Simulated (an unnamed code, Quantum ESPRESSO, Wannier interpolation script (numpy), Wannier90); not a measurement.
# Do two codes agree on the Hall response of GaFe3?, part 2 of 2

The same cell of GaFe3 goes through two programs. Which numbers are robust?

unnamed code, and Quantum ESPRESSO with Wannier90; PBE, plane waves, spinors with spin–orbit coupling; Wannier interpolation.

So far. Step 4 (Sums over the zone): On the meshes from coarse to fine the spin Hall component z:xy at 300 K reads -419, -417 and -417 (hbar/e) S/cm. The last step changes it by under 1 %, so at the Fermi energy the sum has settled for this model. Step 5 (SCF on spinors, Quantum ESPRESSO): The run ends ferromagnetic, in the typed pattern.

## (6) Non-self-consistent run

Level of this step: PBE plane-wave DFT on spinors with spin-orbit coupling, PseudoDojo norm-conserving fully relativistic potentials (Quantum ESPRESSO).

This interface needs every point of a uniform mesh, without symmetry, and many empty states for the outer window.

Contents of nscf.in:

```
&control
  calculation = 'nscf', prefix = 'w', outdir = './tmp', pseudo_dir = './pseudo', verbosity = 'low'
/
&system
  ibrav = 0, nat = 4, ntyp = 2
  ecutwfc = 77
  occupations = 'smearing', smearing = 'fd', degauss = 0.003675
  nbnd = 160
  noncolin = .true., lspinorb = .true.
  starting_magnetization(2) = 0.262, angle1(2) = 0.0000, angle2(2) = 0.0000
  nosym = .true., noinv = .true.
/
&electrons
  conv_thr = 1e-09, mixing_beta = 0.4, mixing_mode = 'plain', electron_maxstep = 100, diago_full_acc = .true.
/
CELL_PARAMETERS angstrom
 0.00000000 2.89159400 2.89159400
 2.89159400 0.00000000 2.89159400
 2.89159400 2.89159400 0.00000000
ATOMIC_SPECIES
 Ga 1.0 Ga.upf
 Fe 1.0 Fe.upf
ATOMIC_POSITIONS crystal
 Ga 0.00000000 0.00000000 0.00000000
 Fe 0.50000000 0.50000000 0.50000000
 Fe 0.75000000 0.75000000 0.75000000
 Fe 0.25000000 0.25000000 0.25000000
K_POINTS crystal
64
 0.0000000000 0.0000000000 0.0000000000 0.01562500
 0.0000000000 0.0000000000 0.2500000000 0.01562500
 0.0000000000 0.0000000000 0.5000000000 0.01562500
 ... (the rest of the uniform mesh)
```

Command:

```console
$ OMP_NUM_THREADS=1 mpirun -n 16 pw.x -nk 8 -in nscf.in > nscf.out
```

The log of the run:

```text
[excerpt: banner, timings and solver notes left out]
[banner, memory and clock lines left out]
     bravais-lattice index     =            0
     lattice parameter (alat)  =       7.7277  a.u.
     unit-cell volume          =     326.3161 (a.u.)^3
     number of atoms/cell      =            4
     number of atomic types    =            2
     number of electrons       =        61.00
     number of Kohn-Sham states=          160
     kinetic-energy cutoff     =      77.0000  Ry
     charge density cutoff     =     308.0000  Ry
[...]
50.3081  50.4376  50.4478  50.5522  52.2748  52.8256  52.9034  52.9521
    53.1869  53.2388  53.5430  53.6904  53.7693  53.7883  54.1112  54.1800
    56.1237  56.4510  56.6530  56.6811  56.9852  57.0175  57.7201  58.0647
    58.4562  58.4852  58.7266  58.7554  61.3444  61.3763  61.4291  61.5694
    61.7610  61.7672  61.7921  61.8191  62.2262  62.2282  63.0045  63.1417
     the Fermi energy is    17.6447 ev
     (compare with:    17.6816 eV, computed in scf)
     XML data file, pseudopotentials, collected wavefunctions
```

## (7) The interface to Wannier90

Overlaps between neighbouring points give spreads and the position operator; the spin matrices serve the spin current.

Contents of pw2wan.in:

```
&inputpp
  outdir = './tmp', prefix = 'w', seedname = 'w'
  write_mmn = .true., write_amn = .true., write_spn = .true., spn_formatted = .true.
/
```

Command:

```console
$ OMP_NUM_THREADS=1 mpirun -n 16 pw2wannier90.x -in pw2wan.in > pw2wannier90.out
```

The log of the run:

```text
[excerpt: banner, timings and solver notes left out]
[banner, memory and clock lines left out]
     Reading nscf_save data
     ./tmp/w.save/
     IMPORTANT: XC functional enforced from input :
     Exchange-correlation= PBE
                           (   1   4   3   4   0   0   0)
     Any further DFT definition will be discarded
     Please, verify this is what you really want
     Reading collected, re-writing distributed wavefunctions
      Spin CASE ( non-collinear )
  Wannier mode is: standalone
  -----------------
  *** Reading nnkp
  -----------------
[...]
0.000000    0.000000    0.000000  1  1  1    1.000000
[... cut ...]
  *** Compute  A projections
  Number of local k points =       64
  AMN calculated
  ---------------
  *** Compute  M
  ---------------
  Number of local k points =       64
  MMN calculated
  ------------------
  *** Compute  Spin
  ------------------
  Number of local k points =       64
  SPIN calculated
  *** Orbital terms are not computed
  *** SHC terms are not computed
  ----------------
  *** Write bands
  ----------------
  *** Plot info is not printed
  *** Parity info is not printed
  ------------
  *** Stop pp
  ------------
     Internal routines:
     Internal routines:
```

## (8) Wannier90

The subspace is chosen for smoothness across the zone with the frozen states kept; with no localisation steps the functions are the projections of the trial orbitals on that subspace.

Contents of w.win:

```
num_wann = 62
num_bands = 126
exclude_bands = 1-34
dis_win_max = 61.48
dis_froz_max = 20.68
dis_num_iter = 100
dis_conv_tol = 1e-7
dis_mix_ratio = 0.8
num_iter = 0
conv_tol = 1e-6
conv_window = 4
num_print_cycles = 50
guiding_centres = true
spinors = true
spn_formatted = true
write_u_matrices = true
begin projections
f=0.000000,0.000000,0.000000:s;p
f=0.500000,0.500000,0.500000:s;p;d
f=0.750000,0.750000,0.750000:s;p;d
f=0.250000,0.250000,0.250000:s;p;d
end projections
begin unit_cell_cart
ang
 0.00000000 2.89159400 2.89159400
 2.89159400 0.00000000 2.89159400
 2.89159400 2.89159400 0.00000000
end unit_cell_cart
begin atoms_frac
Ga 0.00000000 0.00000000 0.00000000
Fe 0.50000000 0.50000000 0.50000000
Fe 0.75000000 0.75000000 0.75000000
Fe 0.25000000 0.25000000 0.25000000
end atoms_frac
mp_grid = 4 4 4
begin kpoints
 0.0000000000 0.0000000000 0.0000000000
 0.0000000000 0.0000000000 0.2500000000
 0.0000000000 0.0000000000 0.5000000000
 ... (the rest of the uniform mesh)
end kpoints
```

Command:

```console
$ OMP_NUM_THREADS=1 mpirun -n 16 wannier90.x w > wannier90.out
```

The log of the run:

```text
[excerpt: banners, tables of k-points and intermediate centres left out]
                                    SYSTEM
                                    ------
                              Lattice Vectors (Ang)
                    a_1     0.000000   2.891594   2.891594
                    a_2     2.891594   0.000000   2.891594
                    a_3     2.891594   2.891594   0.000000
                   Unit Cell Volume:      48.35506  (Ang^3)
                        Reciprocal-Space Vectors (Ang^-1)
                    b_1    -1.086457   1.086457   1.086457
[...]
 All done: wannier90 exiting
```

Wannier90's subspace iteration was stopped at its cap, which is common practice; the check of the interpolation is the first test of the model.

Read from the output:

- gauge-invariant spread: 38.58 Å²
- diagonal spread: 0.001132 Å²
- off-diagonal spread: 31.02 Å²
- total spread: 69.59 Å²

Interpolated by postw90 (geninterp) along a path through the zone, the model misses the run's bands near the Fermi energy by 11 meV r.m.s. (147 meV at most).

## (9) Sums over the zone

The same sums are made on Wannier90's model.

A script takes Wannier90's subspace and gauge as they are, with no iterations of its own, and reads the exact spin matrices. Pairs of states closer than 0.02 eV are damped in the spin and orbital sums (the key broadening serves the optics alone). Meshes are rounded to multiples of the Wannier mesh, and the results are averaged over the point group, which imposes its zeros and equalities. Vectors are given as (σ_yz, σ_zx, σ_xy). The axis is that of the majority spin, which the programs print as a positive magnetization (up less down electrons); the magnetic moment of electrons points against their spin, so papers that count along it give the other sign.

Contents of berry.in:

```
seed = w
model = wannier90
reduce_mesh = true
fermi_energy = 17.68163
temperature = 300
threads = 16
electrons = 27
moments = -0.000 -0.000 -0.079  -0.000 -0.000 2.481  0.000 -0.000 2.199  0.000 -0.000 2.199
meshes = 28 28 28  64 64 64  96 96 96
outer_window = 7.12 61.48
frozen_window = 7.12 20.68
broadening = 0.05
plane = -0.0 -0.5 -0.5  0 1 0  0 0 1
plane_points = 61
node_window = 0.2
node_mesh = 10
```

Command:

```console
$ python berry.py berry.in
```

The log of the run:

```text
Wannier interpolation of Berry-phase quantities

 bands 126, functions 62, k-points 64 (4 4 4), neighbours 8
 states in the outer window: 110 to 125; frozen: 32 to 38
 subspace: Omega_I = 38.5758 A^2 [...]; least singular value of the projections 2.68e-01; [...]; share on the trial orbitals 0.9781
 total spread 69.5923 A^2
   n      centre (A)                     spread (A^2)
   1    0.0000    0.0000    0.0000     1.2939
   2    0.0000    0.0000    0.0000     1.2781
   3    0.0000    0.0000    0.0000     1.3419
   4    0.0000    0.0000    0.0000     1.3239
   5    0.0000    0.0000    0.0000     1.3419
   6    0.0000    0.0000    0.0000     1.3239
[...]
sums are averaged over 16 operations of the point group (8 with time reversal)
 Fermi level of the model for 27 electrons at 300 K: 17.6466 eV (-35 meV from the typed one)
 model ready after 29 s

 anomalous Hall conductivity at the Fermi level (S/cm)
   mesh            T = 0: yz          zx          xy    |  T: yz          zx          xy       seconds   points summed
   28   28   28          0.0         0.0     -1324.7  |         0.0         0.0     -1143.6      35.4     21952
   64   64   64          0.0         0.0     -1390.6  |         0.0         0.0     -1125.0      35.7     22336
   96   96   96          0.0         0.0     -1426.0  |         0.0         0.0     -1184.4     104.9     68032
 mesh 28 28 28: spin Hall z:xy x:yz y:zx    -422.3     -22.4      36.6; orbital    1768.5    1759.6    1696.1; Nernst   0.000   0.000   1.154
 mesh 64 64 64: spin Hall z:xy x:yz y:zx    -423.3     -28.2      30.4; orbital    1766.3    1757.6    1695.2; Nernst   0.000   0.000   1.511
 mesh 96 96 96: spin Hall z:xy x:yz y:zx    -422.1     -23.0      25.0; orbital    1764.7    1755.9    1692.6; Nernst   0.000   0.000   0.816
 largest part removed by the averaging on the shifted mesh 28 28 28 (noise of model and mesh): ahc 17, shc 23, ohc 10

 at the Fermi level, T = 300 K: states below 27.000, density of states 4.568 /eV a cell
 anomalous Nernst conductivity yz zx xy (A/(m K)):     0.000     0.000     0.816
 plasma energies xx yy zz (eV):    4.888    4.888    4.872
 spin moment of the model (muB):    0.000    0.000    6.648
 orbital moment about the atoms (muB):   0.0000   0.0000   0.2578
 spin Hall conductivity ((hbar/e) S/cm); rows current, columns field
   x         0.0        0.0        0.0
             0.0        0.0      -23.0
             0.0      -25.0        0.0
   y         0.0        0.0       23.0
             0.0        0.0        0.0
            25.0        0.0        0.0
   z         0.0     -422.1        0.0
           422.1        0.0        0.0
             0.0        0.0        0.0
 orbital (atom-centred) Hall conductivity ((hbar/e) S/cm); rows current, columns field
   x         0.0        0.0        0.0
             0.0        0.0     1755.9
             0.0    -1692.6        0.0
   y         0.0        0.0    -1755.9
             0.0        0.0        0.0
          1692.6        0.0        0.0
   z         0.0     1764.7        0.0
         -1764.7        0.0        0.0
             0.0        0.0        0.0
[...]
curvature map on 61 x 61 points: largest |Omega| x y z (A^2)      255.3      285.2      288.6

 touching points of neighbouring bands within 0.2 eV: 40 found (47 s; the search isn't exhaustive)
    k (fractional)              lower band  E-EF (eV)  Chern number
   0.3034   0.3094  -0.3871       27      -0.117 line or unresolved
   0.3177   0.0112   0.3290       26       0.100 line or unresolved
   0.0112   0.3178   0.3290       26       0.100 line or unresolved
   0.4123   0.4123   0.0000       27      -0.007 line or unresolved
   0.0021   0.4130   0.4151       29      -0.007 line or unresolved
   0.4130   0.0021   0.4151       29      -0.007 line or unresolved
   0.1232   0.4046  -0.4723       26      -0.164 line or unresolved
   0.4046   0.1232  -0.4723       26      -0.164 line or unresolved
   0.0490   0.4821  -0.4688       29      -0.056 line or unresolved
   0.4821   0.0490  -0.4688       29      -0.056 line or unresolved
  -0.3756   0.1419  -0.4024       28      -0.160 line or unresolved
   0.1419  -0.3756  -0.4024       28      -0.160 line or unresolved
   0.4375  -0.1572   0.0000       27      -0.037 line or unresolved
  -0.1572   0.4375   0.0000       27      -0.037 line or unresolved
   0.4310   0.4310   0.0335       29      -0.008 line or unresolved
  -0.0657   0.4001   0.3344       26      -0.077 line or unresolved
   0.4001  -0.0657   0.3344       26      -0.077 line or unresolved
  -0.2368  -0.4405   0.0000       27      -0.015 line or unresolved
  -0.4405  -0.2368   0.0000       27      -0.015 line or unresolved
  -0.0860   0.4030   0.3542       29      -0.040 line or unresolved
   0.4030  -0.0860   0.3542       29      -0.040 line or unresolved
  -0.3996   0.1002  -0.2994       29       0.099 line or unresolved
   0.1002  -0.3996  -0.2994       29       0.099 line or unresolved
   0.4402   0.0860   0.4890       29      -0.040 line or unresolved
   0.0860   0.4402   0.4890       29      -0.040 line or unresolved
  -0.2878  -0.2878   0.4114       26      -0.135 line or unresolved
   0.4345   0.0226   0.4149       29      -0.011 line or unresolved
   0.0226   0.4345   0.4149       29      -0.011 line or unresolved
   0.3461   0.4427  -0.0966       29      -0.092 line or unresolved
   0.4427   0.3461  -0.0966       29      -0.092 line or unresolved
   0.3106   0.3023  -0.3871       27      -0.117 line or unresolved
   0.4303  -0.1052   0.3250       27      -0.165 line or unresolved
  -0.1052   0.4303   0.3250       27      -0.165 line or unresolved
   0.2368   0.2368  -0.2037       27      -0.015 line or unresolved
   0.0201  -0.3916  -0.4153       29      -0.012 line or unresolved
  -0.3916   0.0201  -0.4153       29      -0.012 line or unresolved
  -0.1572  -0.1572   0.4053       27      -0.037 line or unresolved
  -0.4375   0.1572   0.0000       27      -0.037 line or unresolved
   0.1572  -0.4375   0.0000       27      -0.037 line or unresolved
   0.4375   0.4375  -0.4053       27      -0.037 line or unresolved

 done after 287 s
```

The job ended after 4.8 min (16 threads; peak memory 0.99 GiB; 53 min of CPU time).

Counting electrons on the dense mesh moves the Fermi energy by -35 meV from the typed one; the mesh and smearing of the self-consistent run and the miss of the model all enter. All sums of the script use the moved value.

The model follows the run's bands within 1.5 eV of the Fermi energy to 11 meV r.m.s. and 147 meV at worst, inside the 50 and 400 meV that were set as limits.

On the meshes from coarse to fine the Hall conductivity along the spin axis at 300 K reads -1144, -1125 and -1184 S/cm. The last step changes it by about 5 %.

On the meshes from coarse to fine the spin Hall component z:xy at 300 K reads -422, -423 and -422 (hbar/e) S/cm. The last step changes it by under 1 %, so at the Fermi energy the sum has settled for this model.

## (10) The two chains compared

Potentials: norm-conserving in the unnamed code, norm-conserving in Quantum ESPRESSO (the same PseudoDojo files). Cutoffs 860 and 1047.6 eV, self-consistent meshes 5×5×5 and 6×6×6, smearing 0.05 and 0.05 eV.

```csv
quantity,unnamed code,Quantum ESPRESSO
Hall conductivity along the spin axis (S/cm),-1093,-1184
spin Hall conductivity ((hbar/e) S/cm),-417,-422
"miss along the path near the Fermi energy, r.m.s. (eV)",0.008556,0.0111
```

The runs together. Anomalous Hall conductivity against shift of the Fermi energy, zero at the neutral filling:

```csv
shift of the Fermi energy (eV),unnamed code (S/cm),Quantum ESPRESSO (S/cm)
-1.50,-464,-392
-1.40,-159,-85.1
-1.35,-208,-241
-1.25,-191,-218
-1.20,-230,-285
-1.10,-234,-193
-1.00,-109,-128
-0.95,-100,-200
-0.85,-332,-441
-0.75,-976,-1116
-0.70,-1209,-1411
-0.60,-1364,-1171
-0.55,-902,-686
-0.45,-632,-603
-0.35,-834,-819
-0.30,-821,-805
-0.20,-267,-155
-0.10,-507,-556
-0.05,-837,-959
0.00,-1093,-1184
0.05,-1041,-1082
0.10,-772,-801
0.20,-443,-434
0.30,-403,-385
0.35,-409,-398
0.45,-122,-194
0.55,-62.5,-55.8
0.60,-70.6,-46.8
0.70,-202,-52.4
0.75,-90.2,-70.5
0.85,-26.2,-24.4
0.95,-36.4,-37.7
1.00,-49.7,-56.3
1.10,-37.6,-82.8
1.20,-0.9,-8.3
1.25,99.2,72.4
1.35,535,511
1.40,806,639
1.50,1090,919
```

## (11) A check by hand

The volume an atom is 12.09 Å³, and its cube root, d = 2.30 Å, serves as a length scale. One conductance quantum over that length gives (e²/h)/d = 3.874×10⁻⁵ S / 2.30×10⁻⁸ cm = 1684 S/cm. The computed -1184 S/cm is -0.70 of that. For a sample with a resistivity of 50 μΩ cm (σ = 2×10⁴ S/cm, a value assumed for the example) the Hall angle would be -1184/20000 = -5.9 %.

## (12) What came out

```
Hall conductivity along the spin axis, unnamed          : -1093 S/cm
Hall conductivity along the spin axis, Quantum ESPRESSO : -1184 S/cm
spin Hall conductivity, unnamed                         : -417 (hbar/e) S/cm
spin Hall conductivity, Quantum ESPRESSO                : -422 (hbar/e) S/cm
```

The Hall conductivities, -1093 and -1184, differ by 7.7 % of the larger. The spin Hall conductivities, -417 and -422, differ by 1.2 % of the larger. A shift of the Fermi energy by ±0.1 eV moves the largest component of the unnamed-code model between -1093 and -507 S/cm, so doping, disorder or another functional can change it much. Leaving out the off-diagonal position elements (the tight-binding limit) moves the Hall vector by 0.20 %. Over the scan the two curves (xy) lie furthest apart at a shift of -0.55 eV (-902 against -686), which is 14 % of the larger curve's peak. Both models are summed by one script on like meshes, so this tests the states and the Wannier functions, not the sum. The spin operators differ too: projected for the unnamed code, exact for Quantum ESPRESSO. postw90, at 0 K, on coarse meshes and at the typed Fermi energy (+35 meV from the one used above), gives a Hall vector of (9, 9, -1051) S/cm on 24×24×24 and a spin Hall component z:xy of -408 on 28×28×28; sums at 0 K on such meshes scatter, so these are rough checks. The self-consistent runs give net moments of 6.48 and 6.60 μB a cell. In the results only the spin Hall component with the spin along the moments is given; where spin–orbit splittings are small, it also hangs on the damping of close pairs (0.02 eV here). Only the intrinsic part is computed; wherever there are carriers, scattering adds side-jump and skew parts of either sign. The typed magnetic state was kept.

Computed beside measured (sizes) at 200 K:

```csv
run,computed (A/(m K)),measured,ratio
unnamed code,1.42,5.2,0.27
Quantum ESPRESSO,0.346,5.2,0.07
```

How well it matches: The last run gives 0.07 of the measured value, a clear miss. The computed Nernst values are in doubt, as told above, and sizes hide their signs. Measured values hold side-jump and skew-scattering parts, disorder and temperature, and differ between samples; the intrinsic part is sensitive to where the functional puts states near the Fermi energy.

[Logs and program files are shortened in this print: banners, set-up blocks, solver, clock and traceback lines can be left out without a mark of their own.]

[Logs are printed without paths, hosts, clocks, repeated set-up lines and the standing remarks that a program may print on its own settings, such as how far it seeks lower states.]

[Hosts, paths, dates, database ids (printed as entryN), source tags and the programs' standing remarks are cut or masked in the printed files.]

[Where a cell is said to come from a database of computed structures, the database is the Materials Project.]

[Lattice constants of own cells that a recipe calls measured were typed without a cited source.]

[This study's Quantum ESPRESSO runs used version 7.5.]
